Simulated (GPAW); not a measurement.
**VS2 monolayer: anisotropy with GPAW**

Aim: the anisotropy of VS2 monolayer from the Kohn–Sham states of one collinear run.

Program: GPAW 26.7.0. Level of theory: PBE with U = 1.92 eV on V d; plane waves with GPAW's PAW setups, scalar-relativistic. Results are calculated unless marked as measured.

Most raw output is cut from this account.

### 1. The structure

The cell holds 3 atoms: 1 V and 2 S. Cell: a = 3.188 Å, b = 3.188 Å, c = 17.962 Å, α = 90.0°, β = 90.0°, γ = 120.0°. It derives from VS2. one layer cut from the bulk crystal, unrelaxed, 15 A of vacuum. Vacuum lies along c.

Structure file:

```
V S
1.0
     3.18782    0.00000    0.00000
    -1.59391    2.76073    0.00000
     0.00000    0.00000   17.96166
V S
1 2
Direct
  0.33333 0.66667 0.50000
  0.66667 0.33333 0.58244
  0.66667 0.33333 0.41756
```

The settings of this session are not all sound (see the inputs), so it shows what such settings give, not the properties of the crystal.

### 2. The magnetic state

All later steps read the density of this run. A Hubbard U of customary size acts on the open shell; it was not fitted to this crystal.

Contents of order1.py:

```python
import json
import numpy as np
from ase import Atoms
from ase.parallel import paropen, parprint
from gpaw import GPAW

atoms = Atoms(['V', 'S', 'S'],
    cell=[[3.187818, 0.0, 0.0],
         [-1.593909, 2.760731, 0.0],
         [0.0, 0.0, 17.961665]],
    scaled_positions=[[0.333333, 0.666667, 0.5],
         [0.666667, 0.333333, 0.582444],
         [0.666667, 0.333333, 0.417556]],
    pbc=True,
    magmoms=[2.0, 0.0, 0.0])
atoms.calc = GPAW(mode={'name': 'pw', 'ecut': 550},
    xc='PBE',
    kpts={'size': (4, 4, 1), 'gamma': True},
    occupations={'name': 'fermi-dirac', 'width': 0.02},
    convergence={'density': 0.0001, 'energy': 1e-05},
    maxiter=200,
    setups={'V': ':d,1.92'},
    txt='order1.txt')
e = atoms.get_potential_energy(force_consistent=True)
res = {'free_energy': e, 'energy_sigma0': atoms.get_potential_energy(), 'fermi_energy': atoms.calc.get_fermi_level()}
res['moments'] = atoms.get_magnetic_moments().tolist()
res['total'] = atoms.get_magnetic_moment()
parprint('site moments (muB):', np.round(res['moments'], 3))
parprint(f"total moment: {res['total']:.3f} muB")
parprint(f'free energy: {e:.6f} eV')
atoms.calc.write('order1.gpw')
with paropen('results.json', 'w') as f:
    json.dump(res, f)
```

Started as:

```bash
$ OMP_NUM_THREADS=1 python3 order1.py > order1.log
```

Run time: 48 s. Hardware: 1 MPI rank of Arm Neoverse V2, shared host; peak memory 0.24 GiB.

Spin moment in the augmentation sphere by atom:

```
atom  spin moment in the augmentation sphere (μB)
  V1                                         1.04
  S2                                        -0.08
  S3                                        -0.08
```

Numbers from this step:

| Quantity | Value |
| --- | --- |
| magnetization | 1 μB |
| final state | ferromagnetic |

After 16 cycles the largest moment stands at 1.04 μB.

### 3. States for the response

The steps that follow sum over empty states, which the ground-state run does not converge; 23 states a spin are converged here at the frozen density and written with their wave functions.

It starts from the saved density of the lowest of the states tried.

Contents of nscf.py:

```python
from gpaw import GPAW

calc = GPAW('order1.gpw').fixed_density(
    kpts={'size': (6, 6, 1), 'gamma': True},
    nbands=27,
    convergence={'bands': 23, 'eigenstates': 1e-9},
    parallel={'domain': 1},
    txt='nscf.txt')
calc.write('nscf.gpw', mode='all')
```

Started as:

```bash
$ OMP_NUM_THREADS=1 python3 nscf.py > nscf.log
```

It took 2 min on 1 MPI rank; peak memory 0.32 GiB.

### 4. Energy against the direction of the moments

Spin–orbit coupling is added in the basis of the saved states for each direction of the moments. The change in the band energy is the anisotropy energy, with no new self-consistent run.

Contents of anisotropy.py:

```python
import json
import numpy as np
from ase.parallel import paropen, parprint
from gpaw import GPAW
from gpaw.spinorbit import soc_eigenstates

calc = GPAW('nscf.gpw')
angles = [[0.0, 0.0], [90.0, 0.0], [90.0, 90.0]]  # theta, phi in degrees
res = {'rows': []}
for scale in [1.0]:
    e0 = None
    for theta, phi in angles:
        soc = soc_eigenstates(calc, n2=23, scale=scale, theta=theta, phi=phi)
        e = soc.calculate_band_energy()
        e0 = e if e0 is None else e0
        orbital = soc.get_orbital_magnetic_moments()
        res['rows'].append([scale, theta, phi, 1000 * (e - e0), orbital.tolist()])
        parprint(f'scale {scale} theta {theta:6.1f} phi {phi:6.1f}  dE = {1000 * (e - e0):9.4f} meV  |L| =', np.round(np.linalg.norm(orbital, axis=1), 4))
with paropen('results.json', 'w') as f:
    json.dump(res, f)
```

Started as:

```bash
$ OMP_NUM_THREADS=1 python3 anisotropy.py > anisotropy.log
```

It took 1.6 s on 1 MPI rank; peak memory 0.16 GiB.

Theta from the Cartesian z axis, phi from x; spin up lies along the direction. Anisotropy, by row:

| spin-orbit scale | theta (degrees) | phi (degrees) | band energy less that along z (meV a cell) | orbital moment of atom 1 along the direction (μB) | sum of orbital moments along the direction (μB a cell) |
| --- | --- | --- | --- | --- | --- |
| 1 | 0 | 0 | 0 | -0.007135 | -0.007935 |
| 1 | 90 | 0 | -0.1027 | -0.005652 | -0.006608 |
| 1 | 90 | 90 | -0.1027 | -0.005654 | -0.006613 |

### 5. Summary of results

* state: ferromagnetic
* largest site moment: 1.04 μB
* spread of the directions' energies: 0.103 meV a cell
* easiest direction tried: the plane normal to z

In words: About the ferromagnetic state the directions differ by 0.103 meV a cell, with the plane normal to z easiest. The anisotropy comes from the force theorem at a frozen potential; it needs a check on a finer mesh, and shape anisotropy is not in it. Under a U a part-filled d shell can order its orbitals; no such lower state was searched for, and the cell's symmetry can forbid it.

[Logs and program files are shortened in this print: banners, set-up blocks, solver, clock and traceback lines can be left out without a mark of their own.]

[Logs are printed without paths, hosts, clocks, repeated set-up lines and the standing remarks that a program may print on its own settings, such as how far it seeks lower states.]

[Hosts, paths, dates, database ids (printed as entryN), source tags and the programs' standing remarks are cut or masked in the printed files.]

[Where a cell is said to come from a database of computed structures, the database is the Materials Project.]
